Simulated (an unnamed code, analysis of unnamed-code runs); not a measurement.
**Where V_F puts its levels in the gap of ScOF (P2_1/c)**

Aim: at which Fermi levels does V_F in ScOF (P2_1/c) change its charge? The model is a cell of 144 host atoms with 1 F taken out.

Program: the unnamed code. Level of theory: place-levels on PBEsol runs: charge-transition levels and formation energies with image-charge correction and potential alignment at the atomic sites. Results are calculated unless marked as measured.

### Step 1. Set-up

The cell holds 143 atoms: 48 Sc, 48 O and 47 F. Its edges and angles: a = 11.511 Å, b = 14.536 Å, c = 10.427 Å, α = 82.9°, β = 98.9°, γ = 108.7°. It derives from ScOF (space group P2_1/c). Nearest the centre at fractional (0.423, 0.452, 0.330): Sc8 at 2.12 Å, Sc10 at 2.19 Å, Sc73 at 2.26 Å, O87 at 2.54 Å, F103 at 2.56 Å, F34 at 2.72 Å, F70 at 2.72 Å, F27 at 2.76 Å.

The host's dielectric constants go in as inputs: principal values (3.32, 3.97, 4.06) for the electrons alone, principal values (9.11, 14.46, 15.47) with the ions, from a response run on this crystal (DFPT, PBEsol) at that run's own cell.

The cell's shortest repeat is 10.4 Å.

### Step 2. Charge states

Levels follow from differences of total energies between charge states, each relaxed by itself.

Each atom starts 0.08 Å or so off its site in a random direction. Forces are taken at the zone centre alone. The cell holds 1 electron fewer than the neutral one, with a uniform background that keeps it neutral on the whole.

The sampling was tested on the host first: at the k-points planned (1x1x1 Gamma-centred) its energy lies 0.001 eV an atom from the dense-mesh value, under the bound of 0.02 eV set for this test; that bounds the host's error, not the defect's.

One state's input; the others differ in charge, spin, start and seed, and in occupations where the table says so.

Input file qp1.relax_smeared/input.yaml:

```yaml
crystal:
  lattice:
    - [10.30752579, 5.12448978, -0.01116174]
    - [-5.15376289, 5.12448978, 0.00558087]
    - [-0.8992495, 0.0, 5.13529377]
  atoms:
    - { symbol: Sc, position: [0.0545831, 0.41743748, 0.28803466] }
    - { symbol: Sc, position: [0.38791643, 0.08410415, 0.28803466] }
    - { symbol: Sc, position: [0.72124977, 0.75077082, 0.28803466] }
    - { symbol: Sc, position: [0.09343062, 0.87858996, 0.21196534] }
    - { symbol: Sc, position: [0.42676395, 0.54525663, 0.21196534] }
    - { symbol: Sc, position: [0.76009729, 0.2119233, 0.21196534] }
    - { symbol: Sc, position: [0.27875023, 0.24922918, 0.71196534] }
    - { symbol: Sc, position: [0.61208357, 0.91589585, 0.71196534] }
    - { symbol: Sc, position: [0.9454169, 0.58256252, 0.71196534] }
    - { symbol: Sc, position: [0.23990271, 0.7880767, 0.78803466] }
    - { symbol: Sc, position: [0.57323605, 0.45474337, 0.78803466] }
    - { symbol: Sc, position: [0.90656938, 0.12141004, 0.78803466] }
    - { symbol: O, position: [0.09663584, 0.6495708, 0.01194354] }
    - { symbol: O, position: [0.42996917, 0.31623747, 0.01194354] }
    - { symbol: O, position: [0.76330251, 0.98290413, 0.01194354] }
    - { symbol: O, position: [0.23416859, 0.01203805, 0.48805646] }
    - { symbol: O, position: [0.56750192, 0.67870472, 0.48805646] }
    - { symbol: O, position: [0.90083525, 0.34537139, 0.48805646] }
    - { symbol: O, position: [0.23669749, 0.01709587, 0.98805646] }
    - { symbol: O, position: [0.57003083, 0.68376253, 0.98805646] }
    - { symbol: O, position: [0.90336416, 0.3504292, 0.98805646] }
    - { symbol: O, position: [0.09916475, 0.65462861, 0.51194354] }
    - { symbol: O, position: [0.43249808, 0.32129528, 0.51194354] }
    - { symbol: O, position: [0.76583141, 0.98796195, 0.51194354] }
    - { symbol: F, position: [0.08999851, 0.23726366, 0.65905992] }
    - { symbol: F, position: [0.42333184, 0.90393033, 0.65905992] }
    - { symbol: F, position: [0.75666518, 0.570597, 0.65905992] }
    - { symbol: F, position: [0.29484294, 0.53241923, 0.84094008] }
    - { symbol: F, position: [0.62817627, 0.1990859, 0.84094008] }
    - { symbol: F, position: [0.9615096, 0.86575257, 0.84094008] }
    - { symbol: F, position: [0.24333482, 0.429403, 0.34094008] }
    - { symbol: F, position: [0.57666816, 0.09606967, 0.34094008] }
    - { symbol: F, position: [0.91000149, 0.76273634, 0.34094008] }
    - { symbol: F, position: [0.0384904, 0.13424743, 0.15905992] }
    - { symbol: F, position: [0.37182373, 0.8009141, 0.15905992] }
    - { symbol: F, position: [0.70515706, 0.46758077, 0.15905992] }
  supercell: [1, 2, 2]
  defects: [{ vacancy: 25 }]
total_charge: 1
basis:
  ecutwfc: 420
  xc_grid: 2
hamiltonian:
  xc: pbesol
kpoints:
  mp_grid: { grid: [1, 1, 1] }
scf:
  occupations: { method: fermi_dirac, width: 0.01 }
  max_iter: 60
output:
  forces: true
  charged_corrections:
    epsilon: [[3.33, 0.0, -0.09], [0.0, 4.06, 0.0], [-0.09, 0.0, 3.96]]
    static_epsilon: [[9.23, 0.0, -0.78], [0.0, 15.47, 0.0], [-0.78, 0.0, 14.34]]
relax:
  f_tol: 0.01
  max_steps: 80
  random_displacement: { amplitude: 0.08, seed: 7 }
checkpoint:
  write: "../qp1.relax_smeared.run"
  compress: false
  write_wavefunctions: true
  write_every: 100000
```

Run with:

```bash
dft run input.yaml --threads 4 --pin off --max-ram 15073MiB --backend cpu --events-out ev --progress --plain --runs-dir out
```

The run of this state that the levels use, under PBEsol:

Input file qp1.point/input.yaml:

```yaml
crystal:
  checkpoint: "../qp1.relax_smeared.run"
  host: checkpoint
total_charge: 1
basis:
  ecutwfc: 420
  xc_grid: 2
hamiltonian:
  xc: pbesol
kpoints:
  mp_grid: { grid: [1, 1, 1] }
scf:
  occupations: { method: fermi_dirac, width: 0.01 }
  max_iter: 60
output:
  forces: true
  eigenvalues: true
  charged_corrections:
    epsilon: [[3.33, 0.0, -0.09], [0.0, 4.06, 0.0], [-0.09, 0.0, 3.96]]
    static_epsilon: [[9.23, 0.0, -0.78], [0.0, 15.47, 0.0], [-0.78, 0.0, 14.34]]
    defect_position: [0.423332, 0.451965, 0.32953]
  eigenstates: { localisation: true }
  populations: true
  band_densities: [{ bands: [v1, v1] }, { bands: [c1, c1] }]
  write_density: true
  write_potential: true
  volumetric_format: npy
checkpoint:
  read: "../qp1.relax_smeared.run"
  write: "../qp1.point.run"
  compress: false
  write_wavefunctions: false
  write_every: 100000
```

Relaxations under PBEsol at the zone centre alone; times on 4 threads of Arm Neoverse V1, shared host:

```csv
charge,moment (μB),occupations,outcome,steps,largest displacement against the far atoms (Å),time
+1,0,fermi-dirac,converged,5,0.28,3.4 min
0,1,fermi-dirac,converged,5,0.10,7.8 min
```

Single points under PBEsol at the zone centre alone; times on 4 threads of Arm Neoverse V1, shared host:

| charge | moment (μB) | occupations | outcome | time |
| --- | --- | --- | --- | --- |
| +1 | 0 | fermi-dirac | converged | 43 s |
| 0 | 1 | fermi-dirac | converged | 1.7 min |

Distances (Å) from the ideal centre to the nearest atoms after relaxation with PBEsol:

| charge | moment (μB) | 1. | 2. | 3. | 4. | 5. | 6. |
| --- | --- | --- | --- | --- | --- | --- | --- |
| 0 | 1 | Sc 2.13 | Sc 2.22 | Sc 2.28 | O 2.46 | F 2.52 | F 2.70 |
| +1 | 0 | O 2.27 | Sc 2.29 | Sc 2.34 | F 2.36 | Sc 2.39 | F 2.50 |

### Step 3. Placing the levels, PBEsol

A charged cell interacts with its images and the background, and its potential has another zero than the host's. place-levels removes the first by a point-charge model, screened by the static dielectric constant since the ions have relaxed around the charge, and the second by comparing potentials at atoms far from the defect.

The host is a run of the defect-free crystal in the same cutoffs, grids and k-points, so that basis and sampling errors cancel in part in the differences. Its band edges come from a run of the primitive cell that searches the zone for them. The host is run in a cell of 36 atoms on a matching mesh. Chemical potentials are energies per atom of F (F2 molecule), run with the same functional and cutoff.

Input file levels.point.yaml:

```yaml
host:
  run: host.point.run
  levels_from: { run: edges.point.run }
states: [qp1.point.run, q0_M1.point.run]
geometry_from:
  qp1.point.run: qp1.relax_smeared.run
  q0_M1.point.run: q0_M1.relax_smeared.run
  host.point.run: host.relax.run
chemical_potentials:
  F:
    energy: -797.642924
    dataset: <sha256 of the dataset>
epsilon:
  - [3.33, 0.0, -0.09]
  - [0.0, 4.06, 0.0]
  - [-0.09, 0.0, 3.96]
static_epsilon:
  - [9.23, 0.0, -0.78]
  - [0.0, 15.47, 0.0]
  - [-0.78, 0.0, 14.34]
vertical:
  - { from: qp1.point.run, to: qp1.point_neutral.run }
```

Run with:

```bash
dft place-levels levels.point.yaml -- --threads 4 --pin off --max-ram 15073MiB
```

Numbers of over 12 decimals in the logs are rounded to 6 here.

The program printed:

```text
[... repeated set-up lines and file paths are left out, and long positions are rounded to six places ...]
(+1/0) 3.769 eV above the valence edge, 0.786 eV under the conduction edge
formation energy of charge +1: +2.484 eV with the Fermi level at the valence edge
formation energy of charge 0: +6.253 eV with the Fermi level at the valence edge
vertical +1 to 0: no energy, since no alignment is typed
  the change from vertical[0].from (qp1.point.run) to vertical[0].to (qp1.point_neutral.run): by its potential at epsilon [[3.33, 0, -0.09], [0, 4.06, 0], [-0.09, 0, 3.96]] it stands at 0.435 0.466 0.338, with an rms radius of about 4.5 Å (2.5 3.0 2.1 Å [...]
  edges by pbesol of host.levels_from (edges.point.run), its mesh sampled to repeats of 30.75 Å (the valence edge +0.037 eV and the conduction edge -0.001 eV from those of the host's own run), gap 4.555 eV; the host is sampled to repeats of 10.43 Å
  the defect's cells are sampled to repeats of 10.43 Å, like sampling
  charge +1: -166187.8224 eV with its correction of +0.073 eV, at epsilon [[9.23, 0, -0.78], [0, 15.47, 0], [-0.78, 0, 14.34]], aligned at sites: -0.0612 eV, mean over 90 atomic sites at or beyond 5.21 Å from the defect at [0.4233, 0.4520, 0.3295], with [...]
  charge 0: +0.000 eV for its dipole among its images, +0.000 omitted
  of states[0] (qp1.point.run): it parts from the run at its places by a charge that spreads by about 2.5 Å along one vector (1.9 Å or more is wide), by its potential at epsilon [[3.33, 0, -0.09], [0, 4.06, 0], [-0.09, 0, 3.96]], taken for that of held ions [...]
  of states[1] (q0_M1.point.run): its only k-point is the zone centre, where a defect's energies can be off by tenths of an eV or more: see "From the zone centre to a mesh" in the quickstart; stability_check_not_made
  of vertical[0].from (qp1.point.run): its only k-point is the zone centre, where a defect's energies can be off by tenths of an eV or more: see "From the zone centre to a mesh" in the quickstart; [...]
  vertical[0].to (qp1.point_neutral.run): levels filled in part (TS 0.011 eV): its energy is of no whole electron's
  of vertical[0].to (qp1.point_neutral.run): its only k-point is the zone centre, where a defect's energies can be off by tenths of an eV or more: see "From the zone centre to a mesh" in the quickstart; [...]
```

Run time: 0.36 s. Hardware: 4 threads of Arm Neoverse V1, shared host.

Levels between the charges placed, in eV above the valence top:

```
        gap (eV)  (+1/0)
PBEsol      4.55    3.77
```

Corrections by state:

```
charge  moment (μB)  image terms and alignment (eV)  band filling (eV)                                 ε used  over the lowest of its charge, as the program ranks them, band filling apart (eV)
    +1          0.0                           0.073                  -  principal values (9.11, 14.46, 15.47)                                                                              0.000
     0          1.0                           0.000                  -                                      -                                                                              0.000
```

The charged structures listed were also run neutral, and place-levels reads from each pair, by the potential or the spins, how wide the charge is by which they differ; that can be the carrier of either run.

| charge | rms radius (Å) | spread where it is widest against the cell (Å) | wide from (Å) | reading |
| --- | --- | --- | --- | --- |
| +1 | 4.5 | 2.49 | 1.87 | wide |

The neutral runs of these pairs need not share the spin of the lowest neutral state, and very wide values only mean spread over the cell.

From the program's caveats on the states, each cut to its opening words:

- charge +1: it parts from the run at its places by a charge that spreads by about 2.5 Å along one vector (1.9 Å or more is wide), by its potential at epsilon [[3.33, 0, [...]
- charge +1, 0 (1 μB): its only k-point is the zone centre, where a defect's energies can be off by tenths of an eV or more
- charge +1: its displacements don't fall off away from the defect: farther atoms stand 0.014 Å off the host's places
- charge 0 (1 μB): flagged: stability check not made

Chemical potentials of the elements' reference phases, run alike. Formation energies (elemental references), with the Fermi level at the valence top and at the conduction bottom (gap 4.55 eV):

```csv
charge,at valence top (eV),at conduction bottom (eV),correction included (eV)
+1,2.48,7.04,0.07
0,6.25,6.25,0.00
```

```tsv
Fermi level (eV)	lowest formation energy (eV)
0.00	2.48
0.41	2.90
0.83	3.31
1.24	3.73
1.65	4.14
2.07	4.55
2.49	4.97
2.90	5.38
3.31	5.80
3.73	6.21
4.14	6.25
4.55	6.25
```

### Step 4. What came out

```json
{
  "gap of the host": "4.55 eV (PBEsol)",
  "level (plus 1/0)": "3.77 eV above the valence top",
  "lowest of the charges placed, just above the valence top (0.02 eV)": "+1",
  "lowest of the charges placed, just below the conduction bottom (0.02 eV)": "0",
  "lowest formation energy at mid-gap of the charges run, elemental references": "4.76 eV"
}
```

In words: Of the charges placed (0 and +1), the lowest changes at 3.77 eV (+1/0) above the valence top, in a gap of 4.55 eV. Charges above +1 and below 0 were not placed, so these runs say nothing of levels that involve them. States placed: +1 at 0 μB; 0 at 1 μB. Other spin states or structures, where not listed, weren't placed. Keep in mind: sampling at the zone centre alone can move energies of charged and open-shell states by tenths of an eV or more in cells of this size; PBEsol makes the gap too small and tends to spread out bound carriers; where a gas molecule sets a chemical potential or the host's formation energy, its binding is uncorrected.

[Logs are printed without paths, hosts, clocks, repeated set-up lines and the standing remarks that a program may print on its own settings, such as how far it seeks lower states.]

[Hosts, paths, dates, database ids (printed as entryN), source tags and the programs' standing remarks are cut or masked in the printed files.]

[Where a table of states has a column of steps, it counts the stored structures, which are thinned; the runs took as many ionic steps or more.]

[A defect's name tells the site on which it was built; relaxed atoms can leave that site.]

[For some hosts the program warned that the k-mesh of the response run may be too coarse for force constants and the static dielectric constant; such warnings are not shown here.]
